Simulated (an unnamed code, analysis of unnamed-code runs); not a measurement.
# Si_Al in AlN (P6_3mc), charge −1

How does the lattice of AlN (P6_3mc) respond to Si_Al at charge −1, and which states lie at the filling edge? The model is a cell of 72 host atoms with 1 Al taken out and 1 Si put in.

Calculated with the unnamed code; plane-wave PAW DFT, PBE; relaxation and single points of a defect supercell at fixed charge in a uniform background.

## 1. Set-up

The cell holds 72 atoms: 35 Al, 36 N and 1 Si. Cell: a = 9.389 Å, b = 9.389 Å, c = 10.035 Å, α = 90.0°, β = 90.0°, γ = 120.0°. It derives from AlN (space group P6_3mc). Nearest the centre at fractional (0.444, 0.556, 0.500): Si34 at 0.00 Å, N11 at 1.90 Å, N43 at 1.90 Å, N35 at 1.90 Å, N40 at 1.91 Å, Al9 at 3.09 Å, Al13 at 3.09 Å, Al41 at 3.09 Å. The cell carries charge −1.

Coordinates:

```xyz
72
Lattice="9.3893 0.0000 0.0000 -4.6946 8.1313 0.0000 0.0000 0.0000 10.0348" Properties=species:S:1:pos:R:3 pbc="T T T"
Al    1.5649    0.9035    2.5049
Al    0.0000    1.8070    5.0136
N     1.5649    0.9035    4.4192
N     0.0000    1.8070    1.9104
Al    1.5649    0.9035    7.5223
Al    0.0000    1.8070   10.0310
N     1.5649    0.9035    9.4366
N     0.0000    1.8070    6.9279
Al    0.0000    3.6139    2.5049
Al   -1.5649    4.5174    5.0136
N     0.0000    3.6139    4.4192
N    -1.5649    4.5174    1.9104
Al    0.0000    3.6139    7.5223
Al   -1.5649    4.5174   10.0310
N     0.0000    3.6139    9.4366
N    -1.5649    4.5174    6.9279
Al   -1.5649    6.3244    2.5049
Al   -3.1298    7.2279    5.0136
N    -1.5649    6.3244    4.4192
N    -3.1298    7.2279    1.9104
Al   -1.5649    6.3244    7.5223
Al   -3.1298    7.2279   10.0310
N    -1.5649    6.3244    9.4366
N    -3.1298    7.2279    6.9279
Al    4.6946    0.9035    2.5049
Al    3.1298    1.8070    5.0136
N     4.6946    0.9035    4.4192
N     3.1298    1.8070    1.9104
Al    4.6946    0.9035    7.5223
Al    3.1298    1.8070   10.0310
N     4.6946    0.9035    9.4366
N     3.1298    1.8070    6.9279
Al    3.1298    3.6139    2.5049
Si    1.5649    4.5174    5.0136
N     3.1298    3.6139    4.4192
N     1.5649    4.5174    1.9104
Al    3.1298    3.6139    7.5223
Al    1.5649    4.5174   10.0310
N     3.1298    3.6139    9.4366
N     1.5649    4.5174    6.9279
Al    1.5649    6.3244    2.5049
Al    0.0000    7.2279    5.0136
N     1.5649    6.3244    4.4192
N     0.0000    7.2279    1.9104
Al    1.5649    6.3244    7.5223
Al    0.0000    7.2279   10.0310
N     1.5649    6.3244    9.4366
N     0.0000    7.2279    6.9279
Al    7.8244    0.9035    2.5049
Al    6.2595    1.8070    5.0136
N     7.8244    0.9035    4.4192
N     6.2595    1.8070    1.9104
Al    7.8244    0.9035    7.5223
Al    6.2595    1.8070   10.0310
N     7.8244    0.9035    9.4366
N     6.2595    1.8070    6.9279
Al    6.2595    3.6139    2.5049
Al    4.6946    4.5174    5.0136
N     6.2595    3.6139    4.4192
N     4.6946    4.5174    1.9104
Al    6.2595    3.6139    7.5223
Al    4.6946    4.5174   10.0310
N     6.2595    3.6139    9.4366
N     4.6946    4.5174    6.9279
Al    4.6946    6.3244    2.5049
Al    3.1298    7.2279    5.0136
N     4.6946    6.3244    4.4192
N     3.1298    7.2279    1.9104
Al    4.6946    6.3244    7.5223
Al    3.1298    7.2279   10.0310
N     4.6946    6.3244    9.4366
N     3.1298    7.2279    6.9279
```

Known beforehand: the electronic dielectric constant, (4.49, 4.49, 4.72), and the static one, (8.15, 8.15, 9.65), computed on the host (DFPT, PBEsol, on the r2SCAN cell), and a cell off the functional's own equilibrium shifts the ionic part.

The cell's shortest repeat is 9.4 Å.

## 2. Relaxation, PBE

Each atom starts 0.05 Å or so off its site in a random direction: a symmetric start keeps its symmetry, and would miss off-centre moves and Jahn–Teller distortions. Forces are taken at the zone centre alone. The cell holds 1 electron more than the neutral one, with a uniform background that keeps it neutral on the whole.

Input file qm1.relax_smeared/input.yaml:

```yaml
crystal:
  lattice:
    - [9.38927087, 9.0e-08, 0.0]
    - [-4.69463551, 8.13134706, 0.0]
    - [0.0, 0.0, 10.03480661]
  atoms:
    - { symbol: Al, position: [0.22222222, 0.11111111, 0.24961769] }
    - { symbol: Al, position: [0.11111111, 0.22222222, 0.49961769] }
    - { symbol: "N", position: [0.22222222, 0.11111111, 0.44038231] }
    - { symbol: "N", position: [0.11111111, 0.22222222, 0.19038231] }
    - { symbol: Al, position: [0.22222222, 0.11111111, 0.74961769] }
    - { symbol: Al, position: [0.11111111, 0.22222222, 0.99961769] }
    - { symbol: "N", position: [0.22222222, 0.11111111, 0.94038231] }
    - { symbol: "N", position: [0.11111111, 0.22222222, 0.69038231] }
    - { symbol: Al, position: [0.22222222, 0.44444444, 0.24961769] }
    - { symbol: Al, position: [0.11111111, 0.55555556, 0.49961769] }
    - { symbol: "N", position: [0.22222222, 0.44444444, 0.44038231] }
    - { symbol: "N", position: [0.11111111, 0.55555556, 0.19038231] }
    - { symbol: Al, position: [0.22222222, 0.44444444, 0.74961769] }
    - { symbol: Al, position: [0.11111111, 0.55555556, 0.99961769] }
    - { symbol: "N", position: [0.22222222, 0.44444444, 0.94038231] }
    - { symbol: "N", position: [0.11111111, 0.55555556, 0.69038231] }
    - { symbol: Al, position: [0.22222222, 0.77777778, 0.24961769] }
    - { symbol: Al, position: [0.11111111, 0.88888889, 0.49961769] }
    - { symbol: "N", position: [0.22222222, 0.77777778, 0.44038231] }
    - { symbol: "N", position: [0.11111111, 0.88888889, 0.19038231] }
    - { symbol: Al, position: [0.22222222, 0.77777778, 0.74961769] }
    - { symbol: Al, position: [0.11111111, 0.88888889, 0.99961769] }
    - { symbol: "N", position: [0.22222222, 0.77777778, 0.94038231] }
    - { symbol: "N", position: [0.11111111, 0.88888889, 0.69038231] }
    - { symbol: Al, position: [0.55555556, 0.11111111, 0.24961769] }
    - { symbol: Al, position: [0.44444444, 0.22222222, 0.49961769] }
    - { symbol: "N", position: [0.55555556, 0.11111111, 0.44038231] }
    - { symbol: "N", position: [0.44444444, 0.22222222, 0.19038231] }
    - { symbol: Al, position: [0.55555556, 0.11111111, 0.74961769] }
    - { symbol: Al, position: [0.44444444, 0.22222222, 0.99961769] }
    - { symbol: "N", position: [0.55555556, 0.11111111, 0.94038231] }
    - { symbol: "N", position: [0.44444444, 0.22222222, 0.69038231] }
    - { symbol: Al, position: [0.55555556, 0.44444444, 0.24961769] }
    - { symbol: Si, position: [0.44444444, 0.55555556, 0.49961769] }
    - { symbol: "N", position: [0.55555556, 0.44444444, 0.44038231] }
    - { symbol: "N", position: [0.44444444, 0.55555556, 0.19038231] }
    - { symbol: Al, position: [0.55555556, 0.44444444, 0.74961769] }
    - { symbol: Al, position: [0.44444444, 0.55555556, 0.99961769] }
    - { symbol: "N", position: [0.55555556, 0.44444444, 0.94038231] }
    - { symbol: "N", position: [0.44444444, 0.55555556, 0.69038231] }
    - { symbol: Al, position: [0.55555556, 0.77777778, 0.24961769] }
    - { symbol: Al, position: [0.44444444, 0.88888889, 0.49961769] }
    - { symbol: "N", position: [0.55555556, 0.77777778, 0.44038231] }
    - { symbol: "N", position: [0.44444444, 0.88888889, 0.19038231] }
    - { symbol: Al, position: [0.55555556, 0.77777778, 0.74961769] }
    - { symbol: Al, position: [0.44444444, 0.88888889, 0.99961769] }
    - { symbol: "N", position: [0.55555556, 0.77777778, 0.94038231] }
    - { symbol: "N", position: [0.44444444, 0.88888889, 0.69038231] }
    - { symbol: Al, position: [0.88888889, 0.11111111, 0.24961769] }
    - { symbol: Al, position: [0.77777778, 0.22222222, 0.49961769] }
    - { symbol: "N", position: [0.88888889, 0.11111111, 0.44038231] }
    - { symbol: "N", position: [0.77777778, 0.22222222, 0.19038231] }
    - { symbol: Al, position: [0.88888889, 0.11111111, 0.74961769] }
    - { symbol: Al, position: [0.77777778, 0.22222222, 0.99961769] }
    - { symbol: "N", position: [0.88888889, 0.11111111, 0.94038231] }
    - { symbol: "N", position: [0.77777778, 0.22222222, 0.69038231] }
    - { symbol: Al, position: [0.88888889, 0.44444444, 0.24961769] }
    - { symbol: Al, position: [0.77777778, 0.55555556, 0.49961769] }
    - { symbol: "N", position: [0.88888889, 0.44444444, 0.44038231] }
    - { symbol: "N", position: [0.77777778, 0.55555556, 0.19038231] }
    - { symbol: Al, position: [0.88888889, 0.44444444, 0.74961769] }
    - { symbol: Al, position: [0.77777778, 0.55555556, 0.99961769] }
    - { symbol: "N", position: [0.88888889, 0.44444444, 0.94038231] }
    - { symbol: "N", position: [0.77777778, 0.55555556, 0.69038231] }
    - { symbol: Al, position: [0.88888889, 0.77777778, 0.24961769] }
    - { symbol: Al, position: [0.77777778, 0.88888889, 0.49961769] }
    - { symbol: "N", position: [0.88888889, 0.77777778, 0.44038231] }
    - { symbol: "N", position: [0.77777778, 0.88888889, 0.19038231] }
    - { symbol: Al, position: [0.88888889, 0.77777778, 0.74961769] }
    - { symbol: Al, position: [0.77777778, 0.88888889, 0.99961769] }
    - { symbol: "N", position: [0.88888889, 0.77777778, 0.94038231] }
    - { symbol: "N", position: [0.77777778, 0.88888889, 0.69038231] }
  host:
    repeats: [3, 3, 2]
    atoms:
      - { symbol: Al, position: [0.66666667, 0.33333333, 0.49923537] }
      - { symbol: Al, position: [0.33333333, 0.66666667, 0.99923537] }
      - { symbol: "N", position: [0.66666667, 0.33333333, 0.88076463] }
      - { symbol: "N", position: [0.33333333, 0.66666667, 0.38076463] }
total_charge: -1
basis:
  ecutwfc: 420
  xc_grid: 2
hamiltonian:
  xc: pbe
  pseudopotentials: { kind: paw, paw: { folder: soft_1 } }
kpoints:
  mp_grid: { grid: [1, 1, 1] }
scf:
  occupations: { method: fermi_dirac, width: 0.01 }
  max_iter: 80
output:
  forces: true
  charged_corrections:
    epsilon: [4.49, 4.49, 4.72]
    static_epsilon: [8.15, 8.15, 9.65]
    defect_position: [0.444444, 0.555556, 0.499618]
relax:
  f_tol: 0.01
  max_steps: 80
  random_displacement: { amplitude: 0.05, seed: 8629 }
checkpoint:
  write: "../qm1.relax_smeared.run"
  compress: false
  write_wavefunctions: true
  write_every: 100000
```

Launch:

```
$ dft run input.yaml --threads 4 --pin off --max-ram 7536MiB --backend cpu --events-out ev --progress --plain --runs-dir out
```

Numbers of over 12 decimals in the logs are rounded to 6 here.

Output:

```text
[... repeated set-up lines and file paths are left out, and long positions are rounded to six places ...]
Engine: dft, aarch64-unknown-linux-gnu
Pseudopotentials: kind: paw
Pseudopotential: Al, paw, valence charge 3, recommended cutoff 420 eV (normal), soft_1/Al.paw
Pseudopotential: N, paw, valence charge 5, recommended cutoff 420 eV (normal), soft_1/N.paw
Pseudopotential: Si, paw, valence charge 4, recommended cutoff 420 eV (normal), soft_1/Si.paw
Functional definition: PBE
  parameter kappa = 0.804
  parameter beta = 0.066725
  exchange = pbe_x(kappa = kappa, mu = beta*pi^2/3)
  correlation = pbe_c(beta = beta)
Crystal: 72 atoms, lattice volume = 766.132 Å³
Basis set: ecut = 420 eV, 14913 PW (Γ), exchange–correlation on 128×128×144 points (8 copies of the dense FFT grid, shifted against one another)
Bands: 217, of which v1, the nominal top of the filled ones, is band 145 counted from 1 (144 counted from 0)
Symmetry: 1 space group operations
k-points: 1
Non-local potential: Al, projectors of the file, l = 0: 2, l = 1: 2, l = 2: 1
Non-local potential: N, projectors of the file, l = 0: 2, l = 1: 2, l = 2: 1
Non-local potential: Si, projectors of the file, l = 0: 2, l = 1: 2, l = 2: 1
PAW form: soft (Blöchl's): semilocal exchange-correlation on the pseudo side does not see the compensation charge
PAW one-centre angular grid: Al, 110 points (default); XC on 64 Gauss nodes
PAW one-centre angular grid: N, 110 points (default); XC on 64 Gauss nodes
PAW one-centre angular grid: Si, 110 points (default); XC on 64 Gauss nodes
Initial density: superposition of atomic densities (chi_scale 0.1, normalization cell, long waves kept (reshape's long-wave potential 0.03 eV rms))
Initial wavefunctions: pseudopotential atomic-orbital guess
Functional: x = pbe(κ = 0.804, μ = 0.219515), c = pbe(β = 0.066725)
SCF iter   1: F=—  HF=-33402.873565 eV  |F-HF|=—  |Δ(HF+E_count)|=         —  Δρ=1.34e-1  dr2=1.70e2  ethr=3.10e-3  ⟨swp⟩=6.0  Hψ=960  notcnv=0  defer=6
preconditioner: auto → Resta (q_TF=auto, 2.320 Å⁻¹)  ε∞=3.7  [insulator: Δε(μ)=1.875 eV  Ē_g=13.988 eV  σ=0.010 eV  W_gap=1.00  n_scr=162 (ndim 8)  ℏωp=22.8 eV  f_vac=0.000  D(μ)=0.00/eV (n_scr^D=0)  ε∞_Penn≈3.7]
SCF iter   2: F=—  HF=-33354.405748 eV  |F-HF|=—  |Δ(HF+E_count)|=    4.85e1  Δρ=4.51e-2  dr2=9.00e0  ethr=3.10e-3  ⟨swp⟩=3.0  Hψ=465  notcnv=0  defer=66
SCF iter   3: F=—  HF=-33352.913321 eV  |F-HF|=—  |Δ(HF+E_count)|=    1.49e0  Δρ=2.38e-2  dr2=2.53e0  ethr=3.10e-3  ⟨swp⟩=2.0  Hψ=251  notcnv=0  defer=66
SCF iter   4: F=—  HF=-33352.692045 eV  |F-HF|=—  |Δ(HF+E_count)|=   2.21e-1  Δρ=1.74e-3  dr2=1.75e-2  ethr=8.74e-4  ⟨swp⟩=2.0  Hψ=157  notcnv=0  defer=66
SCF iter   5: F=—  HF=-33352.706944 eV  |F-HF|=—  |Δ(HF+E_count)|=   1.49e-2  Δρ=4.89e-4  dr2=1.62e-3  ethr=6.03e-6  ⟨swp⟩=3.0  Hψ=303  notcnv=0  defer=66
SCF iter   6: F=—  HF=-33352.708573 eV  |F-HF|=—  |Δ(HF+E_count)|=   1.63e-3  Δρ=1.03e-4  dr2=7.88e-5  ethr=5.57e-7  ⟨swp⟩=2.0  Hψ=366  notcnv=0  defer=66
SCF iter   7: F=—  HF=-33352.708608 eV  |F-HF|=—  |Δ(HF+E_count)|=   3.52e-5  Δρ=2.11e-5  dr2=3.11e-6  ethr=2.72e-8  ⟨swp⟩=2.0  Hψ=296  notcnv=0  defer=66
SCF iter   8: F=-33352.708609 eV  HF=-33352.708609 eV  |F-HF|=9.24e-8  |Δ(HF+E_count)|=   5.60e-7  Δρ=5.77e-6  dr2=2.21e-7  ethr=8.62e-10  ⟨swp⟩=3.0  Hψ=511  notcnv=0
SCF 1 converged in 8 iterations: F = -33352.708609 eV  dr2 = 2.21e-7
  greatest PAW one-centre occupation: 0.802 electrons in one spin orbital (limit 2), on the N atom at site 39 (counted from 0), in its partial waves of l = 0
relax step   1: F+E_penalty+E_count = -33352.70860883 eV  Δ(F+E_penalty+E_count) = +0.000e0 eV  max|allowed force component| = 1.951e0 eV/Å  Δτ_max = 0.0000 Å  (8 SCF iters, dr2 threshold 2.50e-6 eV, accepted)
[... the SCF cycles and remarks between the steps are left out from here to the last step ...]
relax step   2: F+E_penalty+E_count = -33354.12954549 eV  Δ(F+E_penalty+E_count) = -1.421e0 eV  max|allowed force component| = 1.350e0 eV/Å  Δτ_max = 0.0536 Å  (5 SCF iters, dr2 threshold 1.00e-4 eV, accepted)
relax step   3: F+E_penalty+E_count = -33354.86792647 eV  Δ(F+E_penalty+E_count) = -7.384e-1 eV  max|allowed force component| = 4.859e-1 eV/Å  Δτ_max = 0.1028 Å  (5 SCF iters, dr2 threshold 1.00e-4 eV, accepted)
relax step   4: F+E_penalty+E_count = -33354.89257789 eV  Δ(F+E_penalty+E_count) = -2.465e-2 eV  max|allowed force component| = 4.869e-2 eV/Å  Δτ_max = 0.0246 Å  (4 SCF iters, dr2 threshold 3.06e-5 eV, accepted)
relax step   5: F+E_penalty+E_count = -33354.89279665 eV  Δ(F+E_penalty+E_count) = -2.188e-4 eV  max|allowed force component| = 4.964e-3 eV/Å  Δτ_max = 0.0015 Å  (5 SCF iters, dr2 threshold 1.48e-7 eV, accepted)
iter 1 solved again at ethr=6.47e-11 eV; its pass at ethr=3.10e-3 eV (dr2=1.88e-7 eV) is discarded
SCF iter   1: F=—  HF=-33354.892902 eV  |F-HF|=—  |Δ(HF+E_count)|=         —  Δρ=7.43e-6  dr2=2.33e-7  ethr=6.47e-11  ⟨swp⟩=2.0  Hψ=712  notcnv=0  defer=66
SCF iter   2: F=—  HF=-33354.892797 eV  |F-HF|=—  |Δ(HF+E_count)|=   1.05e-4  Δρ=3.53e-6  dr2=5.63e-8  ethr=3.45e-11  ⟨swp⟩=2.0  Hψ=770  notcnv=0
SCF iter   3: F=-33354.892797 eV  HF=-33354.892797 eV  |F-HF|=1.68e-9  |Δ(HF+E_count)|=  8.73e-10  Δρ=2.26e-6  dr2=2.11e-8  ethr=1.94e-11  ⟨swp⟩=2.0  Hψ=490  notcnv=0
SCF 6 converged in 3 iterations: F = -33354.892797 eV  dr2 = 2.11e-8
relax step   6: F+E_penalty+E_count = -33354.89279666 eV  Δ(F+E_penalty+E_count) = -1.055e-8 eV  max|allowed force component| = 5.002e-3 eV/Å  Δτ_max = 0.0000 Å  (3 SCF iters, accepted)
NSCF: frozen V_eff on 1 k-points
the band table was solved once a step of the walk had ended and its energy, with any forces and stress, was formed, with the checks that follow a solve (1102 applications of the Hamiltonian). They found nothing against the state; [...]
SCF converged after 3 iterations
Free energy (F): -33354.892797 eV
Harris-Foulkes:  -33354.892797 eV  (|F-HF|=1.68e-9)
Internal energy: -33354.892797 eV  (E = F + TS)
E sigma→0 (E₀):  -33354.892797 eV
Fermi energy:    11.425167 eV
--- Per-component energies (eV) ---
  E_band       = 529.404823
  E_kinetic    = 5661.464289
  E_local      = -7688.184771  (includes V_loc(G=0)·N_el)
  E_nonlocal   = 1615.597521
  E_hartree    = 2840.788492
  E_xc         = -3590.601980
  E_vxc        = -3878.284902  (∫ρ·V_xc dr)
  E_paw        = -21561.855422  (= ΣΔE_a)
  E_vpaw       = -862.791108  (= ΣTr[D̂ρ^β])
  E_aug_tail   = 0.031005  (compensation charges beyond the density's cutoff)
  E_ewald      = -10632.131932
  E_smearing   = -0.000000  (= −TS)
  E_closure    = 0.000000  (closes the sum)
  E_deformation_potential = -16.856822  (in the stress; not in F)
  Σ components = -33354.892797   (vs F -33354.892797, Δ=0.00e0)
--- Forces (eV/Å), atoms counted from 1 ---
  atom   1  Al     0.00001913     0.00045465    -0.00053900
  atom   2  Al     0.00030029     0.00055182     0.00066358
  [... 6 atoms left out ...]
  atom   9  Al     0.00008018     0.00000279    -0.00197521
  [... 1 atom left out ...]
  atom  11  N     -0.00224126    -0.00126384     0.00211242
  [... 1 atom left out ...]
  atom  13  Al    -0.00023759    -0.00020824     0.00181867
  [... 19 atoms left out ...]
  atom  33  Al    -0.00007445    -0.00007028    -0.00205431
  atom  34  Si     0.00007617    -0.00002478    -0.00499510
  atom  35  N      0.00208931    -0.00111688     0.00191963
  [... 4 atoms left out ...]
  atom  40  N     -0.00013772    -0.00010604     0.00216562
  atom  41  Al    -0.00004063    -0.00004541    -0.00193667
  [... 1 atom left out ...]
  atom  43  N      0.00005416     0.00235141     0.00192031
  [... 1 atom left out ...]
  atom  45  Al     0.00005033     0.00035781     0.00173328
  [... 27 atoms left out ...]
  max |Σ_I F_I| component: 4.81e-4 eV/Å
--- Charged-cell corrections in eV (Makov–Payne, q = -1.000 e, ε = [8.150, 8.150, 9.650]) ---
  F (periodic)     = -33354.892797  (uncorrected; the corrections below are reported, never added to it)
  E_corr1          = +0.260789  (monopole, q²α_M/2ε̄L, of the cell on which ε is isotropic)
  F Makov-Payne    = -33354.632007  (F + E_corr1; no measured alignment; for a localised charge, not one spread in a band: unchecked)
  no potential alignment in this run, which stands beside a crystal: run the host's input off dft write-host-input, and read the two finished runs by dft place-levels (neither reads a slab, a wire or a sheet, whose cell leaves a vacuum)
--- Band table (eV) ---
  k-point 0: bands = ["-8.3792", "-7.6164", "-7.2191", "-7.0558", [... 209 left out ...] "17.1628", "17.4230", "17.4820", "17.4820"]
--- Relaxed structure (6 steps of the walk, 6 accepted, 0 SCFs on fresh bases) ---
  F+E_penalty+E_count = -33354.89279666 eV   max|allowed force component| = 5.002e-3 eV/Å
  atoms:
    - { symbol: Al, position: [0.221958, 0.110600, 0.249755] }
    - { symbol: Al, position: [0.111079, 0.220715, 0.500478] }
    [... 6 atoms left out ...]
    - { symbol: Al, position: [0.223354, 0.444726, 0.248262] }
    [... 1 atom left out ...]
    - { symbol: N, position: [0.235337, 0.450717, 0.444274] }
    [... 1 atom left out ...]
    - { symbol: Al, position: [0.220168, 0.443133, 0.749074] }
    [... 19 atoms left out ...]
    - { symbol: Al, position: [0.554689, 0.444726, 0.248264] }
    - { symbol: Si, position: [0.444245, 0.555172, 0.500591] }
    - { symbol: N, position: [0.548698, 0.450716, 0.444276] }
    [... 4 atoms left out ...]
    - { symbol: N, position: [0.444246, 0.555172, 0.679772] }
    - { symbol: Al, position: [0.554689, 0.776060, 0.248263] }
    [... 1 atom left out ...]
    - { symbol: N, position: [0.548699, 0.764080, 0.444275] }
    [... 1 atom left out ...]
    - { symbol: Al, position: [0.556283, 0.779248, 0.749075] }
    [... 27 atoms left out ...]
```

Elapsed: 17 s, on 4 threads of Arm Neoverse V2, shared host; peak memory 0.85 GiB.

Step by step:

```csv
step,energy less that of the first step (eV),largest force component (eV/Å)
1,0.0000,1.9513
2,-1.4209,1.3501
3,-2.1593,0.4859
4,-2.1840,0.0487
5,-2.1842,0.0050
6,-2.1842,0.0050
```

The atoms that moved most (Å, from the sites as typed, ahead of the random displacement, the mean shift of all atoms taken out):

```csv
atom,dx,dy,dz,length
N11,0.094,0.054,0.034,0.113
N35,-0.094,0.054,0.034,0.113
N43,0.000,-0.108,0.034,0.113
N40,0.000,0.000,-0.111,0.111
Al9,0.009,0.005,-0.019,0.022
Al41,0.000,-0.011,-0.019,0.022
Al33,-0.009,0.005,-0.019,0.022
Al37,0.013,-0.008,-0.010,0.018
```

The largest force component ends at 0.0050 eV/Å, within the tolerance of 0.01 eV/Å. The energy fell by 2.18 eV, counted from the randomly displaced start.

Neighbours of Si34 at the end:

```csv
atom,distance (Å)
N11,1.790
N43,1.790
N35,1.790
N40,1.798
Al13,3.088
Al45,3.088
Al37,3.088
Al33,3.104
Al41,3.104
Al9,3.104
N36,3.122
Al42,3.134
Al58,3.134
Al66,3.134
Al2,3.134
Al10,3.134
```

(Part 1 of 2 ends here.)

[Logs are printed without paths, hosts, clocks, repeated set-up lines and the standing remarks that a program may print on its own settings, such as how far it seeks lower states.]

[Hosts, paths, dates, database ids (printed as entryN), source tags and the programs' standing remarks are cut or masked in the printed files.]

[A defect's name tells the site on which it was built; relaxed atoms can leave that site.]

[For some hosts the program warned that the k-mesh of the response run may be too coarse for force constants and the static dielectric constant; such warnings are not shown here.]
